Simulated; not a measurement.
# Angle-resolved view of the (110) face of bcc Rb (4-atom slab)

Wanted: the bands by layer, the work function or ionisation potential, and valence spectra of the (110) face of bcc Rb (4-atom slab).

Main program and level: unnamed code; DFT, PBEsol, plane-wave PAW, default files, scalar-relativistic, in the first sound run; inputs show where later runs differ.

The database entry behind the starting cell lists a temperature near 78 K, so it need not match the best structure at ambient conditions.

## Step 1: Set-up

It takes space group Im-3m (No. 229, cubic). The conventional cell has a = 5.605 Å, b = 5.605 Å, c = 5.605 Å, α = 90.00°, β = 90.00°, γ = 90.00°. Nearest to Rb lie 8 Rb at 4.85 Å.

## Step 2: The crystal that the slab is cut from

The crystal itself, as given and without relaxation, is the reference for what the surface changes.

File input.yaml:

```yaml
crystal:
  lattice:
    - [-2.8025, 2.8025, 2.8025]
    - [2.8025, -2.8025, 2.8025]
    - [2.8025, 2.8025, -2.8025]
  atoms:
    - { symbol: Rb, position: [0.0, 0.0, 0.0] }
kpoints:
  mp_grid: { grid: [10, 10, 10] }
scf:
  occupations: { method: fermi_dirac, width: 0.05 }
  n_extra_bands: 12
hamiltonian:
  xc: pbesol
  pseudopotentials: { kind: paw }
output:
  forces: true
  stress: true
  efg: { contact_densities: true }
  dos:
    projected: true
    de: 0.05
    e_range: [-30, 12]
    nscf_kmesh: { grid: [14, 14, 14] }
```

On the command line:

```bash
dft run input.yaml --threads 2 --pin off --max-ram 4096MiB --backend cpu --events-out ev --progress --plain --runs-dir out
```

Numbers of over 12 decimals in the logs are rounded to 6 here.

What it wrote:

```text
scf.n_extra_bands = 12 over 5 filled bands (N_el = 9.0): the run solves 17 bands
Rb: output.efg is read without spin–orbit coupling, which moves field gradients at and beside such atoms by some per cent and up to a factor of two; PAW files take it under magnetization.noncollinear and magnetization.spin_orbit
Engine: dft, aarch64-unknown-linux-gnu
Pseudopotentials: kind: paw
Pseudopotential: Rb, paw, valence charge 9, recommended cutoff 420 eV (normal), Rb.paw
Functional definition: PBEsol
  exchange = pbesol_x
  correlation = pbesol_c
Crystal: 1 atoms, lattice volume = 88.043 Å³
Basis set: ecut = 420 eV, 1721 PW (Γ), exchange–correlation on 72×72×72 points (8 copies of the dense FFT grid, shifted against one another)
Bands: 17, of which v1, the nominal top of the filled ones, is band 5 counted from 1 (4 counted from 0)
Symmetry: 48 space group operations
Space group: Im-3m (ITA 229), of the structure as read, at distance tolerance 4.4e-5 Å
k-points: 47 of 1000
Non-local potential: Rb, projectors of the file, l = 0: 3, l = 1: 2, l = 2: 2
PAW form: soft (Blöchl's): semilocal exchange-correlation on the pseudo side does not see the compensation charge
PAW frozen core: Rb, regenerated for the run's functional, and the local potential with it (the file was generated under x = pbe(κ = 0.804, μ = 0.219515), c = pbe(β = 0.066725))
PAW one-centre angular grid: Rb, 110 points (default); XC on 64 Gauss nodes
Initial density: superposition of atomic densities (neutral atoms: chi_scale 0, normalization atom), corrected by the library's trained network
Initial wavefunctions: pseudopotential atomic-orbital guess
Functional: x = pbesol(κ = 0.804, μ = 0.123457), c = pbesol(β = 0.046)
SCF iter   1: F=—  HF=-3216.993260 eV  |F-HF|=—  |Δ(HF+E_count)|=         —  Δρ=6.08e-4  dr2=1.13e-4  ethr=1.77e-3  ⟨swp⟩=7.9  Hψ=5280  notcnv=0  defer=45
preconditioner: auto → Kerker (q_TF=auto, 1.866 Å⁻¹)  [metal: Δε(μ)=0.083 eV  Ē_g=7.041 eV  σ=0.050 eV  W_gap=0.34  n_scr=12 (ndim 8)  ℏωp=4.0 eV  f_vac=0.000  D(μ)=1.19/eV (n_scr^D=0)]
SCF iter   2: F=—  HF=-3216.993562 eV  |F-HF|=—  |Δ(HF+E_count)|=   3.02e-4  Δρ=2.89e-4  dr2=2.72e-5  ethr=1.26e-6  ⟨swp⟩=3.3  Hψ=1543  notcnv=0  defer=146
SCF iter   3: F=—  HF=-3216.993576 eV  |F-HF|=—  |Δ(HF+E_count)|=   1.38e-5  Δρ=3.39e-5  dr2=1.03e-6  ethr=3.02e-7  ⟨swp⟩=2.0  Hψ=794  notcnv=0  defer=146
SCF iter   4: F=—  HF=-3216.993576 eV  |F-HF|=—  |Δ(HF+E_count)|=   8.64e-9  Δρ=1.98e-5  dr2=4.30e-7  ethr=1.14e-8  ⟨swp⟩=1.0  Hψ=582  notcnv=0  defer=146
iter 5 did not close the SCF: its close was put off for the readings that it lacked (scf_convergence_deferred on its scf_iter line)
SCF iter   5: F=-3216.993576 eV  HF=-3216.993576 eV  |F-HF|=1.01e-9  |Δ(HF+E_count)|=   2.36e-8  Δρ=3.45e-6  dr2=1.77e-8  ethr=4.78e-9  ⟨swp⟩=2.4  Hψ=746  notcnv=0  defer=146
SCF iter   6: F=-3216.993576 eV  HF=-3216.993576 eV  |F-HF|=3.87e-10  |Δ(HF+E_count)|=   2.65e-9  Δρ=7.67e-7  dr2=5.53e-10  ethr=1.97e-10  ⟨swp⟩=7.7  Hψ=4065  notcnv=0
SCF 1 converged in 6 iterations: F = -3216.993576 eV  dr2 = 5.53e-10
  greatest PAW one-centre occupation: 0.975 electrons in one spin orbital (limit 2), on the Rb atom at site 0 (counted from 0), in its partial waves of l = 0
NSCF: frozen V_eff on 104 k-points
SCF converged after 6 iterations
Free energy (F): -3216.993576 eV
Harris-Foulkes:  -3216.993576 eV  (|F-HF|=3.87e-10)
Internal energy: -3216.984214 eV  (E = F + TS)
E sigma→0 (E₀):  -3216.988895 eV
Entropy (-TS):   -0.009362 eV (-9.362 meV/atom)
Fermi energy:    2.013847 eV
--- Per-component energies (eV) ---
  E_band       = -117.828524
  E_kinetic    = 190.855183
  E_local      = -703.426775  (includes V_loc(G=0)·N_el)
  E_nonlocal   = 175.146958
  E_hartree    = 195.997110
  E_xc         = -127.750489
  E_vxc        = -134.265903  (∫ρ·V_xc dr)
  E_paw        = -2569.277115  (= ΣΔE_a)
  E_vpaw       = -38.132173  (= ΣTr[D̂ρ^β])
  E_aug_tail   = -0.000001  (compensation charges beyond the density's cutoff)
  E_ewald      = -378.652756
  E_core_change = 0.123671  (= ΣΔE_core)
  E_smearing   = -0.009362  (= −TS)
  E_closure    = -0.000000  (closes the sum)
  Σ components = -3216.993576   (vs F -3216.993576, Δ=0.00e0)
--- Forces (eV/Å), atoms counted from 1 ---
  atom   1  Rb     0.00000000    -0.00000000     0.00000000
  max |Σ_I F_I| component: 1.23e-32 eV/Å
--- Stress (GPa, compression-positive) ---
       -0.049385       0.000000      -0.000000
       -0.000000      -0.049385       0.000000
        0.000000      -0.000000      -0.049385
  P = ⅓ Tr σ = -0.0494 GPa (-0.494 kbar)
--- PAW observables at the nuclei: V_zz in 10²¹ V/m², potentials from the cell's mean, atoms counted from 1 ---
  atom   1  Rb V_zz =    +0.000000   η = 0.0000   by run symmetry: forbidden
            electrostatic potential = -5298.835975 V   contact ρ = 361354.159105 e/Å³
--- Band table (eV; the first three rows and the last of 47) ---
  k-point 0: bands = [... 1 lower, -10.8649, -10.8649, -10.8649, -0.0063, 5.7250, 5.7250, 5.7250, 6.6943, ... 8 higher]
  k-point 1: bands = [... 1 lower, -10.8756, -10.8684, -10.8649, 0.1154, 5.5301, 5.5584, 5.8379, 6.4683, ... 8 higher]
  k-point 2: bands = [... 1 lower, -10.9031, -10.8774, -10.8649, 0.4688, 4.8801, 5.2154, 6.1711, 6.4492, ... 8 higher]
  k-point 46: bands = [... 1 lower, -10.9423, -10.9423, -10.9423, 3.2567, 3.2567, 5.3364, 5.3364, 5.3364, ... 8 higher]
```

It took 8.2 s on 2 threads of Arm Neoverse N1, shared host; peak memory 0.36 GiB; 15 s of CPU time.

Numbers from this step:

```yaml
free_energy: -3216.9936 eV
energy_at_zero_smearing: -3216.9889 eV
smearing_term_ts: 0.009362 eV
fermi_energy: 2.014 eV
symmetry_operations: 48
pressure: -0.04938 GPa
zero_of_energy: Fermi level
share_of_occupied_states_in_no_projected_shell: 0.0028 of the occupied states in the window
dos_at_the_fermi_level: 0.9023 states/eV/cell
```

Recipe: projected DOS times atomic cross section and asymmetry factor (unpolarised light, 45° from the beam), occupied states only, Fermi edge at 300 K, a Lorentzian width of 0.1 eV growing by 0.03 eV per eV of binding energy, and a resolution of 0.15 eV. Curves are cut 10 eV under the photon energy, above any shell that the free atom's threshold puts out of reach, or at the lower edge of the window: 11.2 eV at 21.2 eV, 30 eV at 100 eV, 30 eV at 1486.7 eV and 30 eV at 5950 eV. Matrix elements of the solid and inelastic losses aren't modelled, nor non-dipole terms, which matter above 3 keV.

How the area divides among the shells (%):

```csv
shell,21.2 eV,100 eV,1486.7 eV,5950 eV
Rb 4s,0.0,29.3,24.8,39.1
Rb 5s,90.6,1.2,0.7,1.1
Rb 4p,0.0,69.5,74.5,59.8
Rb 5p*,9.4,0.0,0.0,0.0
```

Cross sections used, in Mb an electron:

```csv
shell,21.2 eV,100 eV,1486.7 eV,5950 eV
Rb 4s,-,0.089,0.0017,1.1e-4
Rb 5s,0.019,0.0065,9.0e-5,5.7e-6
Rb 4p,-,0.047,0.0014,4.3e-5
Rb 5p*,0.049,0.0016,3.9e-5,1.2e-6
```

At the Fermi level the DOS is 0.90 states/eV a cell, and on the broadened curves Rb 5s holds 91 % of the total there.

## Step 3: Layer-resolved bands, DOS and potential

System of this step: Rb. The cell holds 4 atoms: 4 Rb. Cell: a = 4.854 Å, b = 7.927 Å, c = 27.890 Å, α = 90.0°, β = 90.0°, γ = 144.7°. It derives from Rb. How the cell was made: stoichiometric; both faces alike. Regions: L1, 1 atom (1 Rb); L2, 1 atom (1 Rb); L3, 1 atom (1 Rb); rest, 1 atom (1 Rb). Vacuum lies along c.

The main run: bands along the zone's path, each state's share in the top and middle regions, the DOS and the planar potential.

File input.yaml:

```yaml
crystal:
  lattice:
    - [4.8540723882, 0.0, 0.0]
    - [-6.4720965176, 4.5764633361, 0.0]
    - [0.0, 0.0, 27.8900005257]
  atoms:
    - { symbol: Rb, position: [0.0, 0.0, 0.713158844] }
    - { symbol: Rb, position: [0.0, 0.5, 0.571052948] }
    - { symbol: Rb, position: [0.0, 0.0, 0.428947052] }
    - { symbol: Rb, position: [0.0, 0.5, 0.286841156] }
kpoints:
  mp_grid: { grid: [14, 14, 1] }
scf:
  occupations: { method: fermi_dirac, width: 0.05 }
  n_extra_bands: 8
hamiltonian:
  xc: pbesol
  pseudopotentials: { kind: paw }
output:
  forces: true
  write_potential: true
  volumetric_format: []
  efg: { contact_densities: true }
  dos:
    projected: true
    de: 0.05
    e_range: [-30, 12]
    method: { smearing: { sigma: 0.15, scheme: gaussian } }
  eigenstates:
    kpoints:
      - [0.5, 0.0, 0.0]
      - [0.45833333, 0.0, 0.0]
      - [0.41666667, 0.0, 0.0]
      - [0.375, 0.0, 0.0]
      - [0.33333333, 0.0, 0.0]
      - [0.29166667, 0.0, 0.0]
      # [... 32 more points ...]
      - [0.05, 0.05, 0.0]
      - [0.025, 0.025, 0.0]
    e_range: [-8.0, 4.0]
    unfold:
      supercell_matrix: [[1, 0, 0], [0, 1, 0], [0, 0, 1]]
      layers:
        axis: 3
        edges: [0.143421, 0.357894, 0.464474, 0.535526, 0.642106, 0.856579]
```

What it wrote:

```text
[...]
Crystal: 4 atoms, lattice volume = 619.562 Å³
Basis set: ecut = 420 eV, 12101 PW (Γ), exchange–correlation on 72×108×384 points (8 copies of the dense FFT grid, shifted against one another)
Bands: 26, of which v1, the nominal top of the filled ones, is band 18 counted from 1 (17 counted from 0)
Symmetry: 8 space group operations
[...]
k-points: 57 of 196
[...]
SCF iter   1: F=—  HF=-12867.727101 eV  |F-HF|=—  |Δ(HF+E_count)|=         —  Δρ=7.04e-4  dr2=8.48e-2  ethr=1.77e-3  ⟨swp⟩=11.3  Hψ=9068  notcnv=0  defer=6
[...]
SCF iter   7: F=-12867.723709 eV  HF=-12867.723709 eV  |F-HF|=6.59e-8  |Δ(HF+E_count)|=  5.53e-10  Δρ=2.59e-6  dr2=9.33e-8  ethr=2.78e-10  ⟨swp⟩=14.7  Hψ=12533  notcnv=0
SCF 1 converged in 7 iterations: F = -12867.723709 eV  dr2 = 9.33e-8
[...]
NSCF: frozen V_eff on 40 k-points
WARN: The output density's exchange-correlation potential varies sharply where the density is thin. Do not read a vacuum level from v_tot or v_xc, or from such a field of the output density. On a cell that repeats whose density bears no net charge and no dipole along the vacuum's axis use v_es (v_loc + v_h of the components); under efield.dipole_correction with no amplitude use v_es + v_field, which holds any externa [...]
SCF converged after 7 iterations
Free energy (F): -12867.723709 eV
[...]
Internal energy: -12867.692397 eV  (E = F + TS)
E sigma→0 (E₀):  -12867.708053 eV
Entropy (-TS):   -0.031312 eV (-7.828 meV/atom)
Fermi energy:    0.215625 eV
[...]
--- Forces (eV/Å), atoms counted from 1 ---
  atom   1  Rb     0.00000000    -0.00000000    -0.01374962
  atom   2  Rb    -0.00000000     0.00000000     0.00656025
  atom   3  Rb     0.00000000    -0.00000000    -0.00656025
  atom   4  Rb    -0.00000000     0.00000000     0.01374962
  max |Σ_I F_I| component: 0.00e0 eV/Å
[...]
atom   1  Rb V_zz =    +1.188441   η = 0.2402   by run symmetry: allowed
            electrostatic potential = -5296.577194 V   contact ρ = 361354.808365 e/Å³
  atom   2  Rb V_zz =    -0.231221   η = 0.1749   by run symmetry: allowed
            electrostatic potential = -5296.785728 V   contact ρ = 361353.955052 e/Å³
  atom   3  Rb V_zz =    -0.231221   η = 0.1749   by run symmetry: allowed
            electrostatic potential = -5296.785728 V   contact ρ = 361353.955052 e/Å³
  atom   4  Rb V_zz =    +1.188441   η = 0.2402   by run symmetry: allowed
            electrostatic potential = -5296.577194 V   contact ρ = 361354.808365 e/Å³
--- Band table (eV; the first three rows and the last of 57) ---
  k-point 0: bands = [... 14 lower, -12.6471, -12.6471, -1.6759, -1.3300, -0.7614, -0.0690, 0.9334, 1.3314, ... 4 higher]
  k-point 1: bands = [... 14 lower, -12.6492, -12.6490, -1.6296, -1.2848, -0.7173, -0.0250, 0.9549, 1.3626, ... 4 higher]
  k-point 2: bands = [... 14 lower, -12.6537, -12.6514, -1.4924, -1.1513, -0.5875, 0.1040, 1.0184, 1.4540, ... 4 higher]
  k-point 56: bands = [... 14 lower, -12.6935, -12.6610, 0.5808, 0.9278, 1.0551, 1.1479, 1.3352, 1.3442, ... 4 higher]
```

Run time: 77 s. Hardware: 2 threads; peak memory 1.2 GiB; 2.5 min of CPU time.

This step gave:

```
free energy                                    : -12867.7237 eV
energy at zero smearing                        : -12867.7081 eV
smearing term TS                               : 0.03131 eV
Fermi energy                                   : 0.2156 eV
symmetry operations                            : 8
share of occupied states in no projected shell : 0.0032 of the occupied states in the window
DOS at the Fermi level                         : 3.807 states/eV/cell
work function, upper face                      : 2.284 eV
work function, lower face                      : 2.284 eV
```

A(k,E), total over k along the path and E. Zero: Fermi level.

Ten even steps from '_' (0.0 eV⁻¹) to '@' (9.5 eV⁻¹), each cell a mean:
```
::::++%%**::..::....----++====----==##++==++--..::::..----==
##@@@@==::..::::::::--++--==++--::::======--::::::::::::++==
==++==......::::::....::::::::::::..::++--::__::::::..__::::
::__..::....______....::##++::::::::::--::....________..::++
______::::....::::....::::--::....::::__::::....::::....::::
________::....____::::..____..::--::______::::..____..::::__
________::::..::..::..____________________..::..::....::____
__________..::::::::________________________..::::::::..____
____________::::::____________________________..::::________
____________________________________________________________
____________________________________________________________
____________________________________________________________
____________________________________________________________
____________________________________________________________
____________________________________________________________
____________________________________________________________
____________________________________________________________
____________________________________________________________
____________________________________________________________
____________________________________________________________
____________________________________________________________
____________________________________________________________
```
Columns: k along the path (Å⁻¹) from 0 to 4.22 (not evenly spaced); rows upwards: E (eV) from -7.7 to 1.71.

A(k,E), top over k along the path and E. Zero: Fermi level.

Ten even steps from '_' (0.00 eV⁻¹) to '@' (2.24 eV⁻¹), each cell a mean:
```
==::++@@**::......::==--##++++--::--%%******--........--==++
##@@@@==--::::------==##==++++------++**++------::------**++
++==--::....::::::....------::::::::::++--::..::::::::..::--
..__..::....______....--##++--::::::::----::::________::::**
______::::....::::..::--..::--::::--::__::::....::::....::::
________::::..__..--::..____..::::..______::::::____::::::__
________..--::::::::..______________________--::::::::::____
__________..------..________________________..------::______
____________......______________________________....________
____________________________________________________________
____________________________________________________________
____________________________________________________________
____________________________________________________________
____________________________________________________________
____________________________________________________________
____________________________________________________________
____________________________________________________________
____________________________________________________________
____________________________________________________________
____________________________________________________________
____________________________________________________________
____________________________________________________________
```
Columns: k along the path (Å⁻¹) from 0 to 4.22 (not evenly spaced); rows upwards: E (eV) from -7.7 to 1.71.

A(k,E), middle over k along the path and E. Zero: Fermi level.

Values in eV⁻¹, 12 rows by 16 columns, each cell a mean:
```
0.70 1.03 0.41 0.14 0.14 0.35 0.38 0.48 0.36 0.48 0.57 0.47 0.14 0.16 0.22 0.45
0.54 0.44 0.12 0.14 0.15 0.13 0.43 0.47 0.13 0.28 0.59 0.19 0.15 0.14 0.12 0.37
0.02 0.13 0.26 0.07 0.06 0.22 0.43 0.31 0.26 0.27 0.20 0.26 0.09 0.05 0.18 0.35
0.01 0.01 0.20 0.20 0.21 0.24 0.03 0.04 0.23 0.05 0.01 0.21 0.22 0.21 0.23 0.10
0.00 0.00 0.04 0.26 0.25 0.05 0.00 0.00 0.01 0.00 0.00 0.01 0.22 0.26 0.11 0.00
0.00 0.00 0.00 0.01 0.01 0.00 0.00 0.00 0.00 0.00 0.00 0.00 0.01 0.01 0.00 0.00
0.00 0.00 0.00 0.00 0.00 0.00 0.00 0.00 0.00 0.00 0.00 0.00 0.00 0.00 0.00 0.00
0.00 0.00 0.00 0.00 0.00 0.00 0.00 0.00 0.00 0.00 0.00 0.00 0.00 0.00 0.00 0.00
0.00 0.00 0.00 0.00 0.00 0.00 0.00 0.00 0.00 0.00 0.00 0.00 0.00 0.00 0.00 0.00
0.00 0.00 0.00 0.00 0.00 0.00 0.00 0.00 0.00 0.00 0.00 0.00 0.00 0.00 0.00 0.00
0.00 0.00 0.00 0.00 0.00 0.00 0.00 0.00 0.00 0.00 0.00 0.00 0.00 0.00 0.00 0.00
0.00 0.00 0.00 0.00 0.00 0.00 0.00 0.00 0.00 0.00 0.00 0.00 0.00 0.00 0.00 0.00
```
Columns: k along the path (Å⁻¹) from 0 to 4.22 (not evenly spaced); rows upwards: E (eV) from -7.7 to 1.71.

(Continued in part 2 of 2.)

[Logs are printed without paths, hosts, clocks, repeated set-up lines and the standing remarks that a program may print on its own settings, such as how far it seeks lower states.]

[Hosts, paths, dates, database ids (printed as entryN), source tags and the programs' standing remarks are cut or masked in the printed files.]

[Maps of the electrostatic potential energy from the program leave out the sawtooth potential of an applied field or a dipole correction, so their vacuum need not be flat; work functions include it.]
